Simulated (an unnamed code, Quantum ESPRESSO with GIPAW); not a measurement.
# Shieldings and field gradients in BaC2

Aim: the magnetic shielding tensor of every site in BaC2 and the field gradients at its nuclei.

Main program and level: Quantum ESPRESSO with GIPAW 8.0dev (patched build); DFT, PBEsol, plane-wave PAW (pslibrary 1.0.0 recipes), scalar-relativistic, GIPAW; a patched development version of the program.

## (1) Starting point

The structure is monoclinic, space group C2/c (No. 15). The conventional cell has a = 7.661 Å, b = 4.777 Å, c = 8.341 Å, α = 90.00°, β = 110.21°, γ = 90.00°. Nearest to Ba lie 8 C at 2.98 to 3.24 Å. Nearest to C lie 1 C at 1.26 Å and 4 Ba at 2.98 to 3.24 Å. Farther neighbours are not listed.

Structure file:

```cif
data_structure
_symmetry_space_group_name_H-M 'C2/c'
_symmetry_Int_Tables_number 15
_cell_length_a 7.6609
_cell_length_b 4.7773
_cell_length_c 8.3407
_cell_angle_alpha 90.000
_cell_angle_beta 110.207
_cell_angle_gamma 90.000
_cell_volume 286.47
loop_
_atom_site_label
_atom_site_type_symbol
_atom_site_symmetry_multiplicity
_atom_site_Wyckoff_symbol
_atom_site_fract_x
_atom_site_fract_y
_atom_site_fract_z
_atom_site_occupancy
Ba1 Ba 4 e 0.00000 0.81021 0.75000 1
C1 C 8 f 0.26038 0.84635 0.55447 1
```

The cell is a computed entry of the Materials Project; it need not be the form that is stable at ambient conditions.

## (2) Self-consistent run

GIPAW is a response on top of the ground state, so the wavefunctions come first. Their errors pass straight into the induced current, hence the tight threshold. No empty states are asked for: the response is solved without them. The mesh has a spacing of 0.32 Å⁻¹ at most. The PAW files were made with ld1.x from the pslibrary 1.0.0 recipes, with GIPAW reconstruction switched on.

scf.in

```
&control
  calculation = 'scf'
  prefix = 'x'
  outdir = './tmp/'
  pseudo_dir = './'
/
&system
  ibrav = 0
  nat = 6
  ntyp = 2
  ecutwfc = 55
  ecutrho = 330
  nbnd = 18
/
&electrons
  conv_thr = 1.0d-10
  mixing_beta = 0.7
  electron_maxstep = 100
/
ATOMIC_SPECIES
  Ba 137.327 Ba.pbesol-spn-kjpaw_psl.1.0.0-gipaw.UPF
  C 12.011 C.pbesol-n-kjpaw_psl.1.0.0-gipaw.UPF
CELL_PARAMETERS angstrom
  3.83047000 -2.38862700 0.00000000
  3.83047000 2.38862700 0.00000000
  -2.88092900 0.00000000 7.82739300
ATOMIC_POSITIONS crystal
  Ba 0.18979000 0.81021000 0.25000000
  Ba 0.81021000 0.18979000 0.75000000
  C 0.41402800 0.10672200 0.05447300
  C 0.89327800 0.58597200 0.44552700
  C 0.10672200 0.41402800 0.55447300
  C 0.58597200 0.89327800 0.94552700
K_POINTS automatic
  5 5 3 0 0 0
```

Started as:

```
mpirun -np 2 pw.x -nk 2 -in scf.in > scf.out
```

What it wrote:

```text
[...]
as large as its charge; the limit is 4.5
     Functions over the limit replaced by smooth ones with the moment of the charge, as mend_augmentation asks: 4
     This moves results (see INPUT_PW). Waves and levels in the save fit builds from 8.0dev_s219 on
     using ibrav=0 with symmetry is DISCOURAGED, use correct ibrav instead

     bravais-lattice index     =            0
     lattice parameter (alat)  =       8.5306  a.u.
     unit-cell volume          =     966.5941 (a.u.)^3
     number of atoms/cell      =            6
     number of atomic types    =            2
     number of electrons       =        36.00
     number of Kohn-Sham states=           18
     kinetic-energy cutoff     =      55.0000  Ry
     charge density cutoff     =     330.0000  Ry
     scf convergence threshold =      1.0E-10
     mixing beta               =       0.7000
     number of iterations used =            8  plain     mixing
     Exchange-correlation= SLA-PW-PSX-PSC
                           (   1   4  10   8   0   0   0)
[...]
Ba               10.00   137.32700     Ba( 1.00)
     C                 4.00    12.01100     C ( 1.00)

      4 Sym. Ops., with inversion, found ( 2 have fractional translation)
[...]
number of k points=    24
[...]
Dense  grid:    97835 G-vectors     FFT dimensions: (  50,  50,  96)

     Smooth grid:    53273 G-vectors     FFT dimensions: (  45,  45,  80)

     Check: negative core charge=   -0.000006

     Initial potential from superposition of free atoms

     starting charge      35.9685, renormalised to      36.0000
     Starting wfcs are   26 randomized atomic wfcs

     Self-consistent Calculation

     iteration #  1     ecut=    55.00 Ry     beta= 0.70
     Davidson diagonalization with overlap
     ethr =  1.00E-02,  avg # of iterations =  2.0

     total energy              =    -931.34878586 Ry
     estimated scf accuracy    <       1.29354631 Ry

     iteration #  2     ecut=    55.00 Ry     beta= 0.70
     Davidson diagonalization with overlap
     ethr =  3.59E-03,  avg # of iterations =  3.9

     total energy              =    -931.69697926 Ry
     estimated scf accuracy    <       0.71040682 Ry

     iteration #  3     ecut=    55.00 Ry     beta= 0.70
     Davidson diagonalization with overlap
     ethr =  1.97E-03,  avg # of iterations =  2.2

     total energy              =    -931.83265232 Ry
     estimated scf accuracy    <       0.00813886 Ry

[...]
total energy              =    -931.84791206 Ry
[...]
iteration # 16     ecut=    55.00 Ry     beta= 0.70
     Davidson diagonalization with overlap
     ethr =  3.31E-12,  avg # of iterations =  2.7

     total energy              =    -931.84791206 Ry
     estimated scf accuracy    <          1.9E-10 Ry

     iteration # 17     ecut=    55.00 Ry     beta= 0.70
     Davidson diagonalization with overlap
     ethr =  5.19E-13,  avg # of iterations =  4.0

     End of self-consistent calculation
     [one-electron energies left out]

!    total energy              =    -931.84791206 Ry
     total all-electron energy =    -32833.262746 Ry
     estimated scf accuracy    <          3.7E-11 Ry

     The total energy is the sum of the following terms:
     one-electron contribution =     -21.09400199 Ry
     hartree contribution      =      26.64300247 Ry
     xc contribution           =     -58.09031138 Ry
     ewald contribution        =    -118.50133722 Ry
     one-center paw contrib.   =    -760.80526394 Ry

     convergence has been achieved in  17 iterations
[...]
JOB DONE.
```

It converged in 17 cycles to an estimated accuracy of 4e-11 Ry, on 24 irreducible k-points.

## (3) GIPAW: job nmr

The job finds the current that a weak uniform field induces (applied as a long wave, q_gipaw) and the field that this current makes at each nucleus. On atoms with p or d valence electrons much of the paramagnetic part arises close to the nucleus, where the PAW partial waves rebuild the true states. pawproj makes the reconstruction use the PAW data sets' own projectors.

nmr.in

```
&inputgipaw
  job = 'nmr'
  prefix = 'x'
  tmp_dir = './tmp/'
  restart_mode = 'from_scratch'
  verbosity = 'low'
  q_gipaw = 0.01
  spline_ps = .true.
  conv_threshold = 1.0d-14
  use_nmr_macroscopic_shape = .false.
  pawproj(1) = .true.
  pawproj(2) = .true.
/
```

Started as:

```
mpirun -np 2 gipaw.x -in nmr.in > nmr.out
```

What it wrote:

```text
[banner, memory and clock lines left out]
[a note of our patched build left out]

     Parallelizing q-star over 1 images

     IMPORTANT: XC functional enforced from input :
     Exchange-correlation= PBESOL
                           (   1   4  10   8   0   0   0)
     Any further DFT definition will be discarded
     Please, verify this is what you really want

     In Ba.pbesol-spn-kjpaw_psl.1.0.0-gipaw.UPF the largest augmentation function (projectors 4 and 5, L = 2) is 20.3 times
     as large as its charge; the limit is 4.5
     Functions over the limit replaced by smooth ones with the moment of the charge, as in the saved run: 4

     Check: negative core charge=   -0.000006
[...]
projs nearly linearly dependent: l=0  n1,n2= 1, 2  s=  0.99040722
[...]
alpha_pv=     51.5319 eV

     spline_ps is .false., expect some extrapolation errors

     q-space interpolation up to    66.00 Rydberg

     GIPAW job: nmr
     NMR macroscopic correction: no
[...]
Computing the magnetic susceptibility     isolve=0    ethr=  0.1000E-13
     Starting from scratch
     k-point #    1 of    24      pool #  1
[...]
End of magnetic susceptibility calculation

     f-sum rule (1st term):
           -41.4652          0.0000         -0.0054
             0.0000        -41.4397          0.0000
            -0.0057          0.0000        -41.4415

     f-sum rule (2nd term):
             0.4736          0.0000          0.0054
             0.0000          0.4491          0.0000
             0.0058          0.0000          0.4510

     f-sum rule (should be   -40.9911):
           -40.9916          0.0000         -0.0000
             0.0000        -40.9905          0.0000
             0.0002          0.0000        -40.9905

[... susceptibilities left out ...]
     Contributions to the NMR chemical shifts: -------------------------------

     Macroscopic shape contribution in ppm:                    0.00
             0.0000          0.0000          0.0000
             0.0000          0.0000          0.0000
             0.0000          0.0000          0.0000

     Core contribution in ppm:

     Atom  1  Ba  pos: (  0.688989  0.328286  0.433487)  core sigma:        6128.20
     Atom  2  Ba  pos: (  0.369893 -0.328286  1.300461)  core sigma:        6128.20
     Atom  3  C   pos: (  0.407111 -0.162607  0.094453)  core sigma:         199.99
     Atom  4  C   pos: (  0.970867 -0.162607  0.772520)  core sigma:         199.99
     Atom  5  C   pos: (  0.088015  0.162607  0.961427)  core sigma:         199.99
     Atom  6  C   pos: (  0.651771  0.162607  1.639494)  core sigma:         199.99

     Bare contribution in ppm:

     Atom  1  Ba  pos: (  0.688989  0.328286  0.433487)  bare sigma:          87.65
[...]
Atom  2  Ba  pos: (  0.369893 -0.328286  1.300461)  bare sigma:          87.65
[...]
Atom  3  C   pos: (  0.407111 -0.162607  0.094453)  bare sigma:        -106.64
[...]
Atom  4  C   pos: (  0.970867 -0.162607  0.772520)  bare sigma:        -106.64
[...]
Atom  5  C   pos: (  0.088015  0.162607  0.961427)  bare sigma:        -106.64
[...]
Atom  6  C   pos: (  0.651771  0.162607  1.639494)  bare sigma:        -106.64
[...]
Diamagnetic contribution in ppm:

     Atom  1  Ba  pos: (  0.688989  0.328286  0.433487)  dia sigma:         -38.47
[...]
Atom  2  Ba  pos: (  0.369893 -0.328286  1.300461)  dia sigma:         -38.47
[...]
Atom  3  C   pos: (  0.407111 -0.162607  0.094453)  dia sigma:           4.36
[...]
Atom  4  C   pos: (  0.970867 -0.162607  0.772520)  dia sigma:           4.36
[...]
Atom  5  C   pos: (  0.088015  0.162607  0.961427)  dia sigma:           4.36
[...]
Atom  6  C   pos: (  0.651771  0.162607  1.639494)  dia sigma:           4.36
[...]
Paramagnetic contribution in ppm:

     Atom  1  Ba  pos: (  0.688989  0.328286  0.433487)  para sigma:       -4167.91
[...]
Atom  2  Ba  pos: (  0.369893 -0.328286  1.300461)  para sigma:       -4167.91
[...]
Atom  3  C   pos: (  0.407111 -0.162607  0.094453)  para sigma:        -131.41
[...]
Atom  4  C   pos: (  0.970867 -0.162607  0.772520)  para sigma:        -131.41
[...]
Atom  5  C   pos: (  0.088015  0.162607  0.961427)  para sigma:        -131.41
[...]
Atom  6  C   pos: (  0.651771  0.162607  1.639494)  para sigma:        -131.41
[...]
Paramagnetic US occ-occ contribution in ppm:

     Atom  1  Ba  pos: (  0.688989  0.328286  0.433487)  para_oo sigma:          -0.71
[...]
Atom  2  Ba  pos: (  0.369893 -0.328286  1.300461)  para_oo sigma:          -0.71
[...]
Atom  3  C   pos: (  0.407111 -0.162607  0.094453)  para_oo sigma:          -0.48
[...]
Atom  4  C   pos: (  0.970867 -0.162607  0.772520)  para_oo sigma:          -0.48
[...]
Atom  5  C   pos: (  0.088015  0.162607  0.961427)  para_oo sigma:          -0.48
[...]
Atom  6  C   pos: (  0.651771  0.162607  1.639494)  para_oo sigma:          -0.48
[...]
Paramagnetic US L_R Q_R contribution in ppm:

     Atom  1  Ba  pos: (  0.688989  0.328286  0.433487)  para_lq sigma:        2469.25
[...]
Atom  2  Ba  pos: (  0.369893 -0.328286  1.300461)  para_lq sigma:        2469.25
[...]
Atom  3  C   pos: (  0.407111 -0.162607  0.094453)  para_lq sigma:         -25.92
[...]
Atom  4  C   pos: (  0.970867 -0.162607  0.772520)  para_lq sigma:         -25.92
[...]
Atom  5  C   pos: (  0.088015  0.162607  0.961427)  para_lq sigma:         -25.92
[...]
Atom  6  C   pos: (  0.651771  0.162607  1.639494)  para_lq sigma:         -25.92
[...]
Total NMR chemical shifts in ppm: ---------------------------------------
     (adopting the Simpson convention for anisotropy and asymmetry)-----------

     Atom  1  Ba  pos: (  0.688989  0.328286  0.433487)  Total sigma:        4478.01
          4392.0211         -0.0000         36.4101
            -0.0000       4497.4601         -0.0000
            43.5598          0.0000       4544.5538

     Ba      1    anisotropy:   -143.75    eta:    0.5941
[...]
Atom  2  Ba  pos: (  0.369893 -0.328286  1.300461)  Total sigma:        4478.01
[... its tensor is left out ...]
     Atom  3  C   pos: (  0.407111 -0.162607  0.094453)  Total sigma:         -60.11
          -184.5877        -44.3069        -18.5060
           -43.2322         13.9375        157.0680
           -21.1580        160.3525         -9.6816

     C       3    anisotropy:    340.95    eta:    0.1984
[...]
Atom  4  C   pos: (  0.970867 -0.162607  0.772520)  Total sigma:         -60.11
[... its tensor is left out ...]
     Atom  5  C   pos: (  0.088015  0.162607  0.961427)  Total sigma:         -60.11
[... its tensor is left out ...]
     Atom  6  C   pos: (  0.651771  0.162607  1.639494)  Total sigma:         -60.11
[... its tensor is left out ...]
```

The f-sum rule is met to 6.0e-4 of 41.0 (0.001 %). Converged shieldings require that this miss be small, but a small miss does not prove them. This build smooths some augmentation functions of the files as it reads them, which, it says, moves results; by how much was not measured here.

From the symmetric part of each tensor, with principal values σ11 ≤ σ22 ≤ σ33: σ_iso is their mean, the span is σ33 − σ11 and the skew 3(σ_iso − σ22)/span. (gipaw.x prints an anisotropy in another convention.)

| site | atom no. | atoms in cell | σ_iso (ppm) | span (ppm) | skew |
| --- | --- | --- | --- | --- | --- |
| Ba | 1 | 2 | 4478 | 172 | -0.34 |
| C | 3 | 4 | -60.1 | 363.5 | 0.75 |

The macroscopic shape term is switched off. For a spherical sample the valence susceptibility of this run would add about 6 ppm to every site, a rough estimate, since the susceptibility converges slowly and lacks part of the PAW terms. Differences within the crystal don't depend on it, but shieldings of different compounds can't be compared to better than a few ppm without it.

In this run the largest span is that of C (site symmetry 1), with principal values -196.3, -151.2 and 167.2 ppm. On C the most shielded direction lies along its short bond to C: a field along the bond can't mix the bonding orbital with those across it, so the paramagnetic term is smallest there.

## (4) Quadrupolar couplings

137Ba has a quadrupole moment, which couples to the field gradient and broadens the lines. The gradient is a property of the ground-state density and needs no response; it is taken from a second code that counts the whole PAW charge. C_Q = eQV_zz/h, with Q = 0.236 barn for 137Ba.

This step: DFT, PBEsol, plane-wave PAW, default files (PAW set soft_2), scalar-relativistic, field gradients (unnamed code), on the same atoms.

The gradients were asked for in a first single point on this cell, whose log ends:

```text
[... set-up, SCF cycles and energies left out ...]
--- PAW observables at the nuclei: V_zz in 10²¹ V/m², potentials from the cell's mean, atoms counted from 1 ---
  atom   1  Ba V_zz =    +3.661620   η = 0.8395   by run symmetry: allowed   C_q = +20.8949 MHz
  atom   2  Ba V_zz =    +3.661620   η = 0.8395   by run symmetry: allowed   C_q = +20.8949 MHz
  atom   3  C  V_zz =    -6.401098   η = 0.0115   by run symmetry: allowed
  atom   4  C  V_zz =    -6.401098   η = 0.0115   by run symmetry: allowed
  atom   5  C  V_zz =    -6.401098   η = 0.0115   by run symmetry: allowed
  atom   6  C  V_zz =    -6.401098   η = 0.0115   by run symmetry: allowed
[the lines on potentials at the nuclei are left out]
```

It took 2.7 s on 2 threads of Intel Xeon 6975P-C (Granite Rapids), shared host; peak memory 0.53 GiB.

The same from gipaw.x, job efg, which warns that it leaves out the neighbours' augmentation charge. V_zz in 10²¹ V/m²:

| site | unnamed code | gipaw.x | η_Q, first | η_Q, second |
| --- | --- | --- | --- | --- |
| Ba | 3.662 | 3.673 | 0.84 | 0.84 |
| C | -6.401 | -7.244 | 0.01 | 0.02 |

Among gradients over 0.05 the ratio is farthest from one on C, by 13 %; the first column is used below.

Among nuclei of half-integer spin the second-order effect is largest for 137Ba on Ba (spin 3/2, C_Q 20.89 MHz): at 9.4 T it moves the centre of gravity of the MAS line by -6723 ppm from δ_iso, and by a quarter of that at twice the field, by δ_Q = −(3/40)(C_Q/ν0)²(1 + η²/3)[I(I+1) − 3/4]/[I²(2I−1)²] × 10⁶ ppm with ν0 = 44.8 MHz. A line so broad is out of reach of MAS and is recorded static.

## (5) NMR parameters by site

Covalently bonded atoms count as neighbours within 1.18 times the sum of their radii. Otherwise a cation's neighbours lie within 1.2 times its shortest bond (1.3 for large cations, each anion's radius taken off where they differ), and an anion's are the cations that count it.

| site | atom no. | atoms in cell | surroundings | bonds (Å) | σ_iso (ppm) | C_Q (MHz) | η_Q |
| --- | --- | --- | --- | --- | --- | --- | --- |
| Ba | 1 | 2 | BaC10 | 2.98 to 3.69 | 4478 | 20.9 | 0.84 |
| C | 3 | 4 | 1 C neighbour | 1.264 | -60.1 | - | - |

Simulated spectrum: 13C static powder, 18.8 T (201.3 MHz), lines broadened by 7.3 ppm; the axis counts ppm from the isotropic position of C, as −Δσ; rigid lattice, with dipolar and J couplings left out.

offset (ppm), intensity and a bar:
```
      180       0.00 
      166       0.00 
      152       0.01 
      138       0.16 #####
      125       0.54 ################
      111       0.63 ###################
       97       0.85 #########################
       92       1.00 ##############################
       84       0.79 ########################
       70       0.57 #################
       56       0.49 ###############
       43       0.43 #############
       29       0.39 ############
       15       0.36 ###########
        1       0.34 ##########
      -12       0.32 #########
      -26       0.30 #########
      -40       0.28 #########
      -53       0.28 ########
      -67       0.26 ########
      -81       0.26 ########
      -93       0.24 #######
     -107       0.24 #######
     -121       0.23 #######
     -135       0.22 #######
     -148       0.22 #######
     -162       0.21 ######
     -176       0.21 ######
     -189       0.20 ######
     -203       0.20 ######
     -217       0.19 ######
     -230       0.04 #
     -244       0.00 
     -258       0.00 
     -271       0.00
```

Most prominent maxima (ppm: height): 92: 1.00.

Simulated spectrum: 137Ba static powder, 14.1 T (67.2 MHz), central transition to second order, lines broadened by 446 ppm; the axis counts ppm from the isotropic position of Ba, as −Δσ; rigid lattice, with dipolar and J couplings and satellite transitions left out.

offset (ppm), intensity and a bar:
```
    10085       0.00 
     9226       0.00 
     8368       0.00 
     7509       0.07 ##
     6717       0.23 #######
     5858       0.24 #######
     5000       0.26 ########
     4207       0.28 ########
     3349       0.31 #########
     2490       0.42 #############
     1698       0.70 #####################
     1170       1.00 ##############################
      840       0.89 ###########################
      -19       0.77 #######################
     -877       0.83 #########################
    -1274       0.94 ############################
    -1670       0.81 ########################
    -2528       0.63 ###################
    -3387       0.54 ################
    -4179       0.49 ###############
    -5038       0.45 #############
    -5896       0.42 #############
    -6688       0.39 ############
    -7547       0.36 ###########
    -8405       0.35 ##########
    -9264       0.33 ##########
   -10056       0.31 #########
   -10915       0.30 #########
   -11773       0.29 #########
   -12566       0.28 ########
   -13424       0.27 ########
   -14282       0.25 ########
   -15075       0.04 #
   -15933       0.00 
   -16792       0.00 
   -17584       0.00
```

Most prominent maxima (ppm: height): 1170: 1.00, -1274: 0.94.

## (6) Result

Each row names what was changed: another q tests the long-wave limit.

Changes of σ_iso (ppm) against the run above (PBEsol, cutoffs 55 and 330 Ry, mesh 5×5×3).

| run | f-sum miss | Ba | C |
| --- | --- | --- | --- |
| q_gipaw 0.003 | 7.0e-4 | -0.2 | -0.0 |

## (7) Outcome

| Quantity | Value |
| --- | --- |
| 13C shielding without shape term | -60.1 ppm |
| 137Ba shielding without shape term | 4478 ppm |
| 137Ba size of C_Q | 20.89 MHz |

What this shows: 13C has one site (1 C neighbour), with isotropic shielding -60.1 ppm (shape term left out). A shift needs a reference, δ = σ_ref − σ, fixed on measured compounds; these shieldings lie outside the range that the measured compounds cover, so none is given. A finer mesh and a higher cutoff were not carried through on these files. Spin-orbit coupling is missing, which matters for Ba; it can also move field gradients at such atoms, by some per cent and up to a factor of two. The scalar-relativistic files are used with non-relativistic response operators, which weighs most on the heavy atoms' own shieldings. This build of gipaw.x prints that it is not audited and that its numbers are no references by themselves. It also reports spline_ps as false although the input sets it; why was not traced. Without spin-orbit coupling, gradients at and beside the heavy atoms are unsure.

[Banner, clock, file and message-heading lines were taken out of the pw.x and gipaw.x logs.]

[Logs are printed without paths, hosts, clocks, repeated set-up lines and the standing remarks that a program may print on its own settings, such as how far it seeks lower states.]

[Hosts, paths, dates, database ids (printed as entryN), source tags and the programs' standing remarks are cut or masked in the printed files.]

[Where no reference line passes its bar on scatter, no shift is given, so a measured shift of this compound may stand uncompared.]
